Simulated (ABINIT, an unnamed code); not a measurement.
**TlCl (Fm-3m): from the cell to the phonon bands**

How does TlCl (Fm-3m) vibrate, and is this structure a minimum?

Method: DFT LDA, scalar-relativistic, plane waves, HGH norm-conserving pseudopotentials, in ABINIT 10.8.3.

## (1) The structure

It takes space group Fm-3m (No. 225, cubic). Conventional cell: a = 6.439 Å, b = 6.439 Å, c = 6.439 Å, α = 90.00°, β = 90.00°, γ = 90.00°. Nearest to Tl lie 6 Cl at 3.22 Å. Nearest to Cl lie 6 Tl at 3.22 Å. Farther neighbours and most contacts between anions are not listed.

## (2) A probe with smearing

A first run with smearing and empty bands tells whether the crystal has a gap, which decides between fixed occupations and smearing later on.

Contents of probe.abi:

```
# ground state
tolvrs 1.0d-08
prtden 1
prtwf 1
prtpot 1

# basis, mesh and filling
ecut 24.0
ecutsm 0.5
ixc 7
ngkpt 6 6 6
nshiftk 1
shiftk 0.0 0.0 0.0
istwfk *1
occopt 7
tsmear 0.005
nband 11
nstep 100
diemac 9.0
prtebands 0
prtgsr 0
useylm 1

# cell and atoms
acell 8.60417315 8.60417315 8.60417315
rprim 
    -0.7071067812 0.0 0.7071067812
    0.0 0.7071067812 0.7071067812
    -0.7071067812 0.7071067812 0.0
ntypat 2
znucl 81 17
natom 2
typat 1 2
xred 
    0.0 0.0 0.0
    0.5 0.5 0.5
pp_dirpath "./pseudo"
pseudos "Tl.hgh, Cl.hgh"
```

The run is started by

```console
$ OMP_NUM_THREADS=1 mpirun -n 2 abinit probe.abi > probe.log
```

Numbers of over 12 decimals in the logs are rounded to 6 here.

probe.abo, the main output file:

```text
[banners, grids, parts of the stress and lines that vanish by symmetry left out]
- input  file    -> probe.abi
- output file    -> probe.abo
- root for input  files -> probei
[...]
Symmetries : space group Fm -3 m (#225); Bravais cF (face-center cubic)
[...]
mpw =        2637          nfft =       64000          nkpt =          16
[...]
== DATASET  1 ==================================================================
[...]
cutoff_energies: {ecut:  24.0, pawecutdg:  -1.0, }
[...]
Exchange-correlation functional for the present dataset will be:
  LDA: Perdew-Wang 92 LSD fit to Ceperley-Alder data - ixc=7
[...]
ETOT  1  -17.177592213465    -1.718E+01 1.659E-02 1.178E+02
 ETOT  2  -17.197538898895    -1.995E-02 8.098E-04 4.906E+01
 ETOT  3  -17.207530759591    -9.992E-03 4.563E-04 1.269E+00
 ETOT  4  -17.207719775554    -1.890E-04 3.625E-04 5.002E-02
 ETOT  5  -17.207727649617    -7.874E-06 1.443E-04 9.083E-04
 ETOT  6  -17.207727802004    -1.524E-07 3.873E-04 5.938E-06
 ETOT  7  -17.207727802542    -5.383E-10 6.550E-05 7.328E-09
 At SCF step    7       vres2   =  7.33E-09 < tolvrs=  1.00E-08 =>converged.
[...]
sigma(1 1)=  1.04625791E-04  sigma(3 2)=  0.00000000E+00
  sigma(2 2)=  1.04625791E-04  sigma(3 1)=  0.00000000E+00
  sigma(3 3)=  1.04625791E-04  sigma(2 1)=  0.00000000E+00
[...]
convergence: {deltae: -5.383E-10, res2:  7.328E-09, residm:  6.550E-05, diffor: null, }
etotal    :  -1.72077278E+01
[...]
sigma(1 1)=  1.04625791E-04  sigma(3 2)=  0.00000000E+00
  sigma(2 2)=  1.04625791E-04  sigma(3 1)=  0.00000000E+00
  sigma(3 3)=  1.04625791E-04  sigma(2 1)=  0.00000000E+00
[...]
- sigma(1 1)=  3.07819703E+00  sigma(3 2)=  0.00000000E+00
- sigma(2 2)=  3.07819703E+00  sigma(3 1)=  0.00000000E+00
- sigma(3 3)=  3.07819703E+00  sigma(2 1)=  0.00000000E+00
[...]
fcart     -0.0000000000E+00 -0.0000000000E+00 -0.0000000000E+00
           strten      1.0462579056E-04  1.0462579056E-04  1.0462579056E-04
================================================================================

[key lines of the parts left out:]
pressure_GPa:  -3.0782E+00
```

Run time: 9.4 s. Hardware: 2 MPI ranks of Arm Neoverse N1, shared host.

Numbers from this step:

```
volume per atom   : 33.37 Å³
pressure          : -3.078 GPa
gap on the k-mesh : 2.123 eV
```

A gap of 2.1 eV opens on this mesh, so the crystal is taken as an insulator.

## (3) Relaxation

Frequencies change by per cents with a per cent of volume, so the structure is first brought to rest at this level of theory.

Contents of relax.abi:

```
# relaxation
ionmov 2
optcell 2
dilatmx 1.08
ntime 40
tolmxf 1.0d-05
tolvrs 1.0d-14
prtwf 0
prtden 0
chksymtnons 0

# basis, mesh and filling
ecut 24.0
ecutsm 0.5
ixc 7
ngkpt 6 6 6
nshiftk 1
shiftk 0.0 0.0 0.0
istwfk *1
occopt 1
nband 5
nstep 100
diemac 9.0
prtebands 0
prtgsr 0
useylm 1

# cell and atoms
acell 8.60417315 8.60417315 8.60417315
rprim 
    -0.7071067812 0.0 0.7071067812
    0.0 0.7071067812 0.7071067812
    -0.7071067812 0.7071067812 0.0
ntypat 2
znucl 81 17
natom 2
typat 1 2
xred 
    0.0 0.0 0.0
    0.5 0.5 0.5
pp_dirpath "./pseudo"
pseudos "Tl.hgh, Cl.hgh"
```

The run is started by

```console
$ OMP_NUM_THREADS=1 mpirun -n 2 abinit relax.abi > relax.log
```

relax.abo, the main output file:

```text
[banners, grids, parts of the stress and lines that vanish by symmetry left out]
- input  file    -> relax.abi
- output file    -> relax.abo
- root for input  files -> relaxi
[...]
Symmetries : space group Fm -3 m (#225); Bravais cF (face-center cubic)
[...]
mpw =        3218          nfft =       91125          nkpt =          16
[...]
== DATASET  1 ==================================================================
[...]
cutoff_energies: {ecut:  24.0, pawecutdg:  -1.0, }
[...]
Exchange-correlation functional for the present dataset will be:
  LDA: Perdew-Wang 92 LSD fit to Ceperley-Alder data - ixc=7
[...]
ETOT  1  -17.163710575145    -1.716E+01 2.608E-02 1.460E+02
 ETOT  2  -17.201513090950    -3.780E-02 4.206E-05 4.377E+01
 ETOT  3  -17.207445650361    -5.933E-03 1.207E-04 2.123E+00
 ETOT  4  -17.207712845207    -2.672E-04 2.502E-06 1.182E-01
 ETOT  5  -17.207727000672    -1.416E-05 5.792E-07 2.903E-03
[...]
At SCF step   11       vres2   =  1.89E-15 < tolvrs=  1.00E-14 =>converged.
[...]
sigma(1 1)=  1.04629872E-04  sigma(3 2)=  0.00000000E+00
  sigma(2 2)=  1.04629872E-04  sigma(3 1)=  0.00000000E+00
  sigma(3 3)=  1.04629872E-04  sigma(2 1)=  0.00000000E+00
[...]
convergence: {deltae:  4.547E-13, res2:  1.894E-15, residm:  8.120E-19, diffor: null, }
etotal    :  -1.72077274E+01
[...]
ETOT  1  -17.207709775561    -1.721E+01 2.212E-02 3.550E+00
[...]
At SCF step    9       vres2   =  3.87E-15 < tolvrs=  1.00E-14 =>converged.
[...]
sigma(1 1)=  1.00653802E-04  sigma(3 2)=  0.00000000E+00
  sigma(2 2)=  1.00653802E-04  sigma(3 1)=  0.00000000E+00
  sigma(3 3)=  1.00653802E-04  sigma(2 1)=  0.00000000E+00
[...]
convergence: {deltae: -1.808E-12, res2:  3.874E-15, residm:  8.643E-19, diffor: null, }
etotal    :  -1.72081617E+01
[...]
ETOT  1  -17.111151669578    -1.711E+01 2.617E-02 9.864E+02
[...]
At SCF step   11       vres2   =  1.72E-15 < tolvrs=  1.00E-14 =>converged.
[...]
sigma(1 1)= -5.23601101E-05  sigma(3 2)=  0.00000000E+00
  sigma(2 2)= -5.23601101E-05  sigma(3 1)=  0.00000000E+00
  sigma(3 3)= -5.23601101E-05  sigma(2 1)=  0.00000000E+00
[...]
convergence: {deltae: -1.027E-12, res2:  1.721E-15, residm:  1.822E-18, diffor: null, }
etotal    :  -1.72112248E+01
[...]
ETOT  1  -17.193734196982    -1.719E+01 3.585E-07 1.461E+02
[...]
At SCF step   10       vres2   =  6.19E-16 < tolvrs=  1.00E-14 =>converged.
[...]
sigma(1 1)=  1.02525610E-05  sigma(3 2)=  0.00000000E+00
  sigma(2 2)=  1.02525610E-05  sigma(3 1)=  0.00000000E+00
  sigma(3 3)=  1.02525610E-05  sigma(2 1)=  0.00000000E+00
[...]
convergence: {deltae: -6.466E-13, res2:  6.187E-16, residm:  1.693E-19, diffor: null, }
etotal    :  -1.72116830E+01
[...]
ETOT  1  -17.211273952916    -1.721E+01 2.187E-04 3.701E+00
[...]
At SCF step    9       vres2   =  2.09E-15 < tolvrs=  1.00E-14 =>converged.
[...]
sigma(1 1)=  7.67770923E-07  sigma(3 2)=  0.00000000E+00
  sigma(2 2)=  7.67770923E-07  sigma(3 1)=  0.00000000E+00
  sigma(3 3)=  7.67770923E-07  sigma(2 1)=  0.00000000E+00
[...]
convergence: {deltae:  1.386E-13, res2:  2.090E-15, residm:  2.937E-19, diffor: null, }
etotal    :  -1.72117052E+01
[...]
ETOT  1  -17.211702531086    -1.721E+01 2.680E-08 2.418E-02
[...]
ETOT  7  -17.211705363743     5.684E-14 3.285E-17 7.644E-13
 ETOT  8  -17.211705363744    -3.411E-13 1.141E-18 4.470E-15
 At SCF step    8       vres2   =  4.47E-15 < tolvrs=  1.00E-14 =>converged.
[...]
sigma(1 1)=  3.90432217E-08  sigma(3 2)=  0.00000000E+00
  sigma(2 2)=  3.90432217E-08  sigma(3 1)=  0.00000000E+00
  sigma(3 3)=  3.90432217E-08  sigma(2 1)=  0.00000000E+00
[...]
convergence: {deltae: -3.411E-13, res2:  4.470E-15, residm:  1.141E-18, diffor: null, }
etotal    :  -1.72117054E+01
[...]
At Broyd/MD step   6, gradients are converged :
[...]
sigma(1 1)=  3.90432217E-08  sigma(3 2)=  0.00000000E+00
  sigma(2 2)=  3.90432217E-08  sigma(3 1)=  0.00000000E+00
  sigma(3 3)=  3.90432217E-08  sigma(2 1)=  0.00000000E+00
[...]
- sigma(1 1)=  1.14869124E-03  sigma(3 2)=  0.00000000E+00
- sigma(2 2)=  1.14869124E-03  sigma(3 1)=  0.00000000E+00
- sigma(3 3)=  1.14869124E-03  sigma(2 1)=  0.00000000E+00
[...]
fcart     -0.0000000000E+00 -0.0000000000E+00 -0.0000000000E+00
           strten      3.9043221704E-08  3.9043221704E-08  3.9043221704E-08
================================================================================

[key lines of the parts left out:]
pressure_GPa:  -1.1487E-03
Total energy (etotal) [Ha]= -1.72117053637436E+01
```

Elapsed: 48 s, on 2 MPI ranks.

The steps of the relaxation:

```tsv
step	energy less that of the first step (eV)	largest force (eV/Å)	volume (Å³)
1	0.0000	0.0000	66.74
2	-0.0118	0.0000	66.12
3	-0.0952	0.0000	54.25
4	-0.1076	0.0000	57.64
5	-0.1082	0.0000	57.05
6	-0.1082	0.0000	57.00
```

```tsv
conventional cell, symmetrised	before	after	change
a (Å)	6.439	6.109	-5.1 %
b (Å)	6.439	6.109	-5.1 %
c (Å)	6.439	6.109	-5.1 %
volume (Å³/atom)	33.37	28.50	-14.6 %
```

Final coordinates:

```xyz
2
Lattice="-3.0545 0.0000 3.0545 0.0000 3.0545 3.0545 -3.0545 3.0545 0.0000" Properties=species:S:1:pos:R:3 pbc="T T T"
Tl    0.0000    0.0000    0.0000
Cl   -3.0545    3.0545    3.0545
```

This step gave:

| Property | Result |
| --- | --- |
| volume per atom | 28.50 Å³ |
| pressure | -0.001149 GPa |

The volume changes by -14.6 % in this run and stands -14.6 % from the first cell.

## (4) Ground state

The response is built on these wavefunctions, so the potential is converged far more tightly than an energy would need. ecutsm is kept as in the relaxation, so that the cell stays at rest.

gs.abi, as its differences from probe.abi of step 2:

```diff
@@ -1,3 +1,3 @@
 # ground state
-tolvrs 1.0d-08
+tolvrs 1.0d-16
 prtden 1
@@ -14,5 +14,4 @@
 istwfk *1
-occopt 7
-tsmear 0.005
-nband 11
+occopt 1
+nband 5
 nstep 100
@@ -24,3 +23,3 @@
 # cell and atoms
-acell 8.60417315 8.60417315 8.60417315
+acell 8.163190688 8.163190688 8.163190688
 rprim
```

The run is started by

```console
$ OMP_NUM_THREADS=1 mpirun -n 2 abinit gs.abi > gs.log
```

gs.abo, the main output file:

```text
[banners, grids, parts of the stress and lines that vanish by symmetry left out]
- input  file    -> gs.abi
- output file    -> gs.abo
- root for input  files -> gsi
[...]
Symmetries : space group Fm -3 m (#225); Bravais cF (face-center cubic)
[...]
mpw =        2200          nfft =       64000          nkpt =          16
[...]
== DATASET  1 ==================================================================
[...]
cutoff_energies: {ecut:  24.0, pawecutdg:  -1.0, }
[...]
Exchange-correlation functional for the present dataset will be:
  LDA: Perdew-Wang 92 LSD fit to Ceperley-Alder data - ixc=7
[...]
ETOT  1  -17.181353292631    -1.718E+01 3.044E-02 9.524E+01
 ETOT  2  -17.206001064106    -2.465E-02 1.735E-05 3.122E+01
 ETOT  3  -17.211531753771    -5.531E-03 1.323E-04 1.154E+00
 ETOT  4  -17.211701608352    -1.699E-04 1.811E-06 3.010E-02
 ETOT  5  -17.211705607663    -3.999E-06 2.211E-07 3.709E-04
[...]
ETOT 10  -17.211705662410     3.055E-13 4.579E-16 3.677E-15
 ETOT 11  -17.211705662410    -3.801E-13 1.620E-17 4.942E-17
 At SCF step   11       vres2   =  4.94E-17 < tolvrs=  1.00E-16 =>converged.
[...]
sigma(1 1)=  3.75375864E-08  sigma(3 2)=  0.00000000E+00
  sigma(2 2)=  3.75375864E-08  sigma(3 1)=  0.00000000E+00
  sigma(3 3)=  3.75375864E-08  sigma(2 1)=  0.00000000E+00
[...]
convergence: {deltae: -3.801E-13, res2:  4.942E-17, residm:  1.620E-17, diffor: null, }
etotal    :  -1.72117057E+01
[...]
sigma(1 1)=  3.75375864E-08  sigma(3 2)=  0.00000000E+00
  sigma(2 2)=  3.75375864E-08  sigma(3 1)=  0.00000000E+00
  sigma(3 3)=  3.75375864E-08  sigma(2 1)=  0.00000000E+00
[...]
- sigma(1 1)=  1.10439392E-03  sigma(3 2)=  0.00000000E+00
- sigma(2 2)=  1.10439392E-03  sigma(3 1)=  0.00000000E+00
- sigma(3 3)=  1.10439392E-03  sigma(2 1)=  0.00000000E+00
[...]
fcart     -0.0000000000E+00 -0.0000000000E+00 -0.0000000000E+00
           strten      3.7537586417E-08  3.7537586416E-08  3.7537586416E-08
================================================================================

[key lines of the parts left out:]
pressure_GPa:  -1.1044E-03
```

The job ended after 6.2 s (2 MPI ranks; 12 s of CPU time).

Numbers from this step:

```yaml
pressure: -0.001104 GPa
```

The cell stands at -0.0011 GPa, close enough for phonons.

## (5) The gap at rest

Empty bands on the ground state's density check that the gap assumed so far is there in this cell.

Contents of gap.abi:

```
# empty bands on the ground state's density
iscf -2
getden_filepath "gso_DEN"
tolwfr 1.0d-12
nbdbuf 2
prtwf 0

# basis, mesh and filling
ecut 24.0
ecutsm 0.5
ixc 7
ngkpt 6 6 6
nshiftk 1
shiftk 0.0 0.0 0.0
istwfk *1
occopt 1
nband 9
nstep 100
diemac 9.0
prtebands 0
prtgsr 0
useylm 1

# cell and atoms
acell 8.163190688 8.163190688 8.163190688
rprim 
    -0.7071067812 0.0 0.7071067812
    0.0 0.7071067812 0.7071067812
    -0.7071067812 0.7071067812 0.0
ntypat 2
znucl 81 17
natom 2
typat 1 2
xred 
    0.0 0.0 0.0
    0.5 0.5 0.5
pp_dirpath "./pseudo"
pseudos "Tl.hgh, Cl.hgh"
```

The run is started by

```console
$ OMP_NUM_THREADS=1 mpirun -n 2 abinit gap.abi > gap.log
```

gap.abo, the main output file:

```text
[banners, grids, parts of the stress and lines that vanish by symmetry left out]
- input  file    -> gap.abi
- output file    -> gap.abo
- root for input  files -> gapi
[...]
Symmetries : space group Fm -3 m (#225); Bravais cF (face-center cubic)
[...]
mpw =        2200          nfft =       64000          nkpt =          16
[...]
== DATASET  1 ==================================================================
[...]
cutoff_energies: {ecut:  24.0, pawecutdg:  -1.0, }
[...]
Exchange-correlation functional for the present dataset will be:
  LDA: Perdew-Wang 92 LSD fit to Ceperley-Alder data - ixc=7
[...]
-outvars: echo values of variables after computation
            acell      8.1631906880E+00  8.1631906880E+00  8.1631906880E+00 Bohr
================================================================================
```

Wall time 4.7 s (2 MPI ranks); 9.3 s of CPU time.

Numbers from this step:

```
gap on the k-mesh : 1.482 eV
```

In this cell the gap on the mesh is 1.5 eV, direct, so fixed occupations hold.

(Continued in part 2 of 4.)

[Host names and launcher messages were left out of these logs when they were recorded.]

[Logs are printed without paths, hosts, clocks, repeated set-up lines and the standing remarks that a program may print on its own settings, such as how far it seeks lower states.]

[Hosts, paths, dates, database ids (printed as entryN), source tags and the programs' standing remarks are cut or masked in the printed files.]
